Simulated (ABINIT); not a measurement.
# Rb (Im-3m): electron-phonon coupling

How strong is the electron-phonon coupling in Rb (Im-3m)?

Method: DFT LDA, scalar-relativistic, plane waves, PseudoDojo norm-conserving pseudopotentials, in ABINIT 10.8.3.

The database entry behind the starting cell lists a temperature near 78 K, so it need not match the best structure at ambient conditions.

## (1) Set-up

The structure is cubic, space group Im-3m (No. 229). Conventional cell: a = 5.605 Å, b = 5.605 Å, c = 5.605 Å, α = 90.00°, β = 90.00°, γ = 90.00°. Rb has 8 Rb at 4.85 Å nearest.

## (2) A probe with smearing

A first run with smearing and empty bands tells whether the crystal has a gap, which decides between fixed occupations and smearing later on.

probe.abi

```
# ground state
tolvrs 1.0d-08
prtden 1
prtwf 1

# basis, mesh and filling
ecut 17.0
ngkpt 4 4 4
nshiftk 1
shiftk 0.0 0.0 0.0
istwfk *1
occopt 7
tsmear 0.005
nband 10
nstep 100
diemac 9.0
prtebands 0
prtgsr 0

# cell and atoms
acell 3*1.0 Angstrom
rprim 
    -2.8025 2.8025 2.8025
    2.8025 -2.8025 2.8025
    2.8025 2.8025 -2.8025
ntypat 1
znucl 37
natom 1
typat 1
xred 
    0.0 0.0 0.0
pp_dirpath "./pseudo"
pseudos "Rb.upf"
```

Run with:

```console
$ OMP_NUM_THREADS=1 mpirun -n 4 abinit probe.abi > probe.log
```

Numbers of over 12 decimals in the logs are rounded to 6 here.

probe.abo, the main output file:

```text
[banners, grids, parts of the stress and lines that vanish by symmetry left out]
- input  file    -> probe.abi
- output file    -> probe.abo
- root for input  files -> probei
[...]
Symmetries : space group Im -3 m (#229); Bravais cI (body-center cubic)
[...]
mpw =        2006          nfft =       46656          nkpt =           8
[...]
== DATASET  1 ==================================================================
[...]
cutoff_energies: {ecut:  17.0, pawecutdg:  -1.0, }
[...]
ETOT  1  -27.098628424112    -2.710E+01 1.103E-02 1.222E-01
 ETOT  2  -27.103395756483    -4.767E-03 9.215E-05 1.030E-01
 ETOT  3  -27.103422390669    -2.663E-05 1.823E-04 1.407E-03
 ETOT  4  -27.103422209081     1.816E-07 1.122E-04 1.062E-03
 ETOT  5  -27.103422566404    -3.573E-07 1.874E-04 1.419E-06
 ETOT  6  -27.103422566520    -1.162E-10 1.234E-04 3.409E-07
 ETOT  7  -27.103422566607    -8.690E-11 1.449E-04 7.591E-09
 At SCF step    7       vres2   =  7.59E-09 < tolvrs=  1.00E-08 =>converged.
[...]
sigma(1 1)=  4.09340914E-05  sigma(3 2)=  0.00000000E+00
  sigma(2 2)=  4.09340914E-05  sigma(3 1)=  0.00000000E+00
  sigma(3 3)=  4.09340914E-05  sigma(2 1)=  0.00000000E+00
[...]
convergence: {deltae: -8.690E-11, res2:  7.591E-09, residm:  1.449E-04, diffor: null, }
etotal    :  -2.71034226E+01
[...]
sigma(1 1)=  4.09340914E-05  sigma(3 2)=  0.00000000E+00
  sigma(2 2)=  4.09340914E-05  sigma(3 1)=  0.00000000E+00
  sigma(3 3)=  4.09340914E-05  sigma(2 1)=  0.00000000E+00
[...]
- sigma(1 1)=  1.20432255E+00  sigma(3 2)=  0.00000000E+00
- sigma(2 2)=  1.20432255E+00  sigma(3 1)=  0.00000000E+00
- sigma(3 3)=  1.20432255E+00  sigma(2 1)=  0.00000000E+00
[...]
fcart     -0.0000000000E+00 -0.0000000000E+00 -0.0000000000E+00
           strten      4.0934091410E-05  4.0934091410E-05  4.0934091410E-05
================================================================================

[key lines of the parts left out:]
pressure_GPa:  -1.2043E+00
```

It took 2.7 s on 4 MPI ranks of Arm Neoverse V2, shared host.

Read from the output:

* volume per atom: 88.04 Å³
* pressure: -1.204 GPa
* gap on the k-mesh: 0 eV

No gap opens on this mesh, so smearing is kept; the printed pressure holds the stress of the finite basis too.

## (3) Relaxing the cell and atoms

The harmonic expansion needs vanishing forces, and a free crystal bears no stress, so cell and atoms are brought to rest. Stress is more sensitive to the basis than forces are: the last 3 Ha under the cutoff are smoothed with ecutsm, and the cutoff is raised above that of the later runs.

relax.abi

```
# relaxation
ionmov 2
optcell 2
dilatmx 1.08
ntime 40
tolmxf 1.0d-05
tolvrs 1.0d-14
prtwf 0
prtden 0
chksymtnons 0

# basis, mesh and filling
ecut 23.0
ecutsm 3.0
ngkpt 8 8 8
nshiftk 1
shiftk 0.0 0.0 0.0
istwfk *1
occopt 7
tsmear 0.01
nband 10
nstep 100
diemac 1000000.0
prtebands 0
prtgsr 0

# cell and atoms
acell 3*1.0 Angstrom
rprim 
    -2.8025 2.8025 2.8025
    2.8025 -2.8025 2.8025
    2.8025 2.8025 -2.8025
ntypat 1
znucl 37
natom 1
typat 1
xred 
    0.0 0.0 0.0
pp_dirpath "./pseudo"
pseudos "Rb.upf"
```

Run with:

```console
$ OMP_NUM_THREADS=1 mpirun -n 4 abinit relax.abi > relax.log
```

relax.abo, the main output file:

```text
[banners, grids, parts of the stress and lines that vanish by symmetry left out]
- input  file    -> relax.abi
- output file    -> relax.abo
- root for input  files -> relaxi
[...]
Symmetries : space group Im -3 m (#229); Bravais cI (body-center cubic)
[...]
mpw =        3997          nfft =       91125          nkpt =          29
[...]
== DATASET  1 ==================================================================
[...]
cutoff_energies: {ecut:  23.0, pawecutdg:  -1.0, }
[...]
ETOT  1  -27.102586805106    -2.710E+01 3.805E-02 2.912E-01
 ETOT  2  -27.108156449245    -5.570E-03 8.577E-04 9.990E-02
 ETOT  3  -27.108163164121    -6.715E-06 2.401E-04 2.065E-02
 ETOT  4  -27.108166780055    -3.616E-06 1.066E-04 5.801E-04
 ETOT  5  -27.108166865627    -8.557E-08 2.462E-05 4.760E-05
[...]
At SCF step   11       vres2   =  4.96E-17 < tolvrs=  1.00E-14 =>converged.
[...]
sigma(1 1)=  1.17056000E-05  sigma(3 2)=  0.00000000E+00
  sigma(2 2)=  1.17056000E-05  sigma(3 1)=  0.00000000E+00
  sigma(3 3)=  1.17056000E-05  sigma(2 1)=  0.00000000E+00
[...]
convergence: {deltae: -3.197E-13, res2:  4.958E-17, residm:  6.406E-06, diffor: null, }
etotal    :  -2.71081669E+01
[...]
ETOT  1  -27.108172049115    -2.711E+01 2.018E-04 2.934E-02
[...]
At SCF step    9       vres2   =  6.42E-16 < tolvrs=  1.00E-14 =>converged.
[...]
sigma(1 1)=  1.16291440E-05  sigma(3 2)=  0.00000000E+00
  sigma(2 2)=  1.16291440E-05  sigma(3 1)=  0.00000000E+00
  sigma(3 3)=  1.16291440E-05  sigma(2 1)=  0.00000000E+00
[...]
convergence: {deltae: -9.770E-13, res2:  6.424E-16, residm:  6.639E-05, diffor: null, }
etotal    :  -2.71081742E+01
[...]
ETOT  1  -27.078949991554    -2.708E+01 8.625E+00 4.527E+02
[...]
At SCF step   11       vres2   =  6.73E-16 < tolvrs=  1.00E-14 =>converged.
[...]
sigma(1 1)= -2.30048756E-06  sigma(3 2)=  0.00000000E+00
  sigma(2 2)= -2.30048756E-06  sigma(3 1)=  0.00000000E+00
  sigma(3 3)= -2.30048756E-06  sigma(2 1)=  0.00000000E+00
[...]
convergence: {deltae: -1.034E-12, res2:  6.729E-16, residm:  1.951E-08, diffor: null, }
etotal    :  -2.71086024E+01
[...]
ETOT  1  -27.107787577808    -2.711E+01 4.961E-05 1.166E+01
[...]
At SCF step   10       vres2   =  9.34E-16 < tolvrs=  1.00E-14 =>converged.
[...]
sigma(1 1)=  3.00011019E-07  sigma(3 2)=  0.00000000E+00
  sigma(2 2)=  3.00011019E-07  sigma(3 1)=  0.00000000E+00
  sigma(3 3)=  3.00011019E-07  sigma(2 1)=  0.00000000E+00
[...]
convergence: {deltae:  3.553E-13, res2:  9.345E-16, residm:  9.598E-09, diffor: null, }
etotal    :  -2.71086132E+01
[...]
ETOT  1  -27.108602509270    -2.711E+01 1.025E-06 1.565E-01
[...]
ETOT  8  -27.108613412255     4.370E-13 1.164E-10 1.749E-13
 ETOT  9  -27.108613412255     2.913E-13 6.371E-12 1.197E-15
 At SCF step    9       vres2   =  1.20E-15 < tolvrs=  1.00E-14 =>converged.
[...]
sigma(1 1)=  5.66801960E-09  sigma(3 2)=  0.00000000E+00
  sigma(2 2)=  5.66801960E-09  sigma(3 1)=  0.00000000E+00
  sigma(3 3)=  5.66801960E-09  sigma(2 1)=  0.00000000E+00
[...]
convergence: {deltae:  2.913E-13, res2:  1.197E-15, residm:  6.371E-12, diffor: null, }
etotal    :  -2.71086134E+01
[...]
At Broyd/MD step   5, gradients are converged :
[...]
sigma(1 1)=  5.66801960E-09  sigma(3 2)=  0.00000000E+00
  sigma(2 2)=  5.66801960E-09  sigma(3 1)=  0.00000000E+00
  sigma(3 3)=  5.66801960E-09  sigma(2 1)=  0.00000000E+00
[...]
- sigma(1 1)=  1.66758894E-04  sigma(3 2)=  0.00000000E+00
- sigma(2 2)=  1.66758894E-04  sigma(3 1)=  0.00000000E+00
- sigma(3 3)=  1.66758894E-04  sigma(2 1)=  0.00000000E+00
[...]
fcart     -0.0000000000E+00 -0.0000000000E+00 -0.0000000000E+00
           strten      5.6680196001E-09  5.6680196001E-09  5.6680196001E-09
================================================================================

[key lines of the parts left out:]
pressure_GPa:  -1.6676E-04
Total energy (etotal) [Ha]= -2.71086134122551E+01
```

Run time: 44 s. Hardware: 4 MPI ranks.

The steps of the relaxation:

```tsv
step	energy less that of the first step (eV)	largest force (eV/Å)	volume (Å³)
1	0.0000	0.0000	88.04
2	-0.0002	0.0000	87.95
3	-0.0119	0.0000	76.36
4	-0.0121	0.0000	77.99
5	-0.0122	0.0000	77.80
```

```tsv
conventional cell, symmetrised	before	after	change
a (Å)	5.605	5.379	-4.0 %
b (Å)	5.605	5.379	-4.0 %
c (Å)	5.605	5.379	-4.0 %
volume (Å³/atom)	88.04	77.80	-11.6 %
```

Final coordinates:

```cif
data_structure
_symmetry_space_group_name_H-M 'P 1'
_symmetry_Int_Tables_number 1
_cell_length_a 4.6580
_cell_length_b 4.6580
_cell_length_c 4.6580
_cell_angle_alpha 109.471
_cell_angle_beta 109.471
_cell_angle_gamma 109.471
_cell_volume 77.80
loop_
_atom_site_label
_atom_site_type_symbol
_atom_site_fract_x
_atom_site_fract_y
_atom_site_fract_z
_atom_site_occupancy
Rb1 Rb 0.00000 0.00000 0.00000 1
```

Read from the output:

```yaml
volume_per_atom: 77.80 Å³
pressure: -1.67e-4 GPa
```

The volume changes by -11.6 % in this run and stands -11.6 % from the first cell.

## (4) Ground state

First-order wavefunctions inherit every error of the ground state, hence the very tight tolvrs. Smearing stays on, as the first look found no gap above 0.3 eV.

gs.abi

```
# ground state
tolvrs 1.0d-16
prtden 1
prtwf 1

# basis, mesh and filling
ecut 17.0
ngkpt 8 8 8
nshiftk 1
shiftk 0.0 0.0 0.0
istwfk *1
occopt 7
tsmear 0.01
nband 10
nstep 100
diemac 1000000.0
prtebands 0
prtgsr 0

# cell and atoms
acell 3*1.0 Angstrom
rprim 
    -2.689299662 2.689299662 2.689299662
    2.689299662 -2.689299662 2.689299662
    2.689299662 2.689299662 -2.689299662
ntypat 1
znucl 37
natom 1
typat 1
xred 
    0.0 0.0 0.0
pp_dirpath "./pseudo"
pseudos "Rb.upf"
```

Run with:

```console
$ OMP_NUM_THREADS=1 mpirun -n 4 abinit gs.abi > gs.log
```

gs.abo, the main output file:

```text
[banners, grids, parts of the stress and lines that vanish by symmetry left out]
- input  file    -> gs.abi
- output file    -> gs.abo
- root for input  files -> gsi
[...]
Symmetries : space group Im -3 m (#229); Bravais cI (body-center cubic)
[...]
mpw =        1779          nfft =       46656          nkpt =          29
[...]
== DATASET  1 ==================================================================
[...]
cutoff_energies: {ecut:  17.0, pawecutdg:  -1.0, }
[...]
ETOT  1  -27.101596297014    -2.710E+01 2.423E-02 3.254E-01
 ETOT  2  -27.106238786805    -4.642E-03 3.804E-03 1.477E-02
 ETOT  3  -27.106240457839    -1.671E-06 1.971E-04 7.276E-05
 ETOT  4  -27.106240469605    -1.177E-08 1.318E-04 1.116E-05
 ETOT  5  -27.106240471336    -1.731E-09 1.932E-04 6.300E-07
[...]
ETOT 10  -27.106240471443    -3.908E-14 6.136E-05 1.584E-15
 ETOT 11  -27.106240471443    -2.984E-13 3.818E-05 2.046E-18
 At SCF step   11       vres2   =  2.05E-18 < tolvrs=  1.00E-16 =>converged.
[...]
sigma(1 1)=  3.55328255E-05  sigma(3 2)=  0.00000000E+00
  sigma(2 2)=  3.55328255E-05  sigma(3 1)=  0.00000000E+00
  sigma(3 3)=  3.55328255E-05  sigma(2 1)=  0.00000000E+00
[...]
convergence: {deltae: -2.984E-13, res2:  2.046E-18, residm:  3.818E-05, diffor: null, }
etotal    :  -2.71062405E+01
[...]
sigma(1 1)=  3.55328255E-05  sigma(3 2)=  0.00000000E+00
  sigma(2 2)=  3.55328255E-05  sigma(3 1)=  0.00000000E+00
  sigma(3 3)=  3.55328255E-05  sigma(2 1)=  0.00000000E+00
[...]
- sigma(1 1)=  1.04541182E+00  sigma(3 2)=  0.00000000E+00
- sigma(2 2)=  1.04541182E+00  sigma(3 1)=  0.00000000E+00
- sigma(3 3)=  1.04541182E+00  sigma(2 1)=  0.00000000E+00
[...]
fcart     -0.0000000000E+00 -0.0000000000E+00 -0.0000000000E+00
           strten      3.5532825483E-05  3.5532825483E-05  3.5532825483E-05
================================================================================

[key lines of the parts left out:]
pressure_GPa:  -1.0454E+00
```

Wall time 5.3 s (4 MPI ranks).

Read from the output:

- pressure: -1.045 GPa

The cell stands at -1.0 GPa: the relaxation ran with a smoothed and higher cutoff, and the difference is a stress of the finite basis.

(Continued in part 2 of 5.)

[Host names and launcher messages were left out of these logs when they were recorded.]

[Logs are printed without paths, hosts, clocks, repeated set-up lines and the standing remarks that a program may print on its own settings, such as how far it seeks lower states.]

[Hosts, paths, dates, database ids (printed as entryN), source tags and the programs' standing remarks are cut or masked in the printed files.]
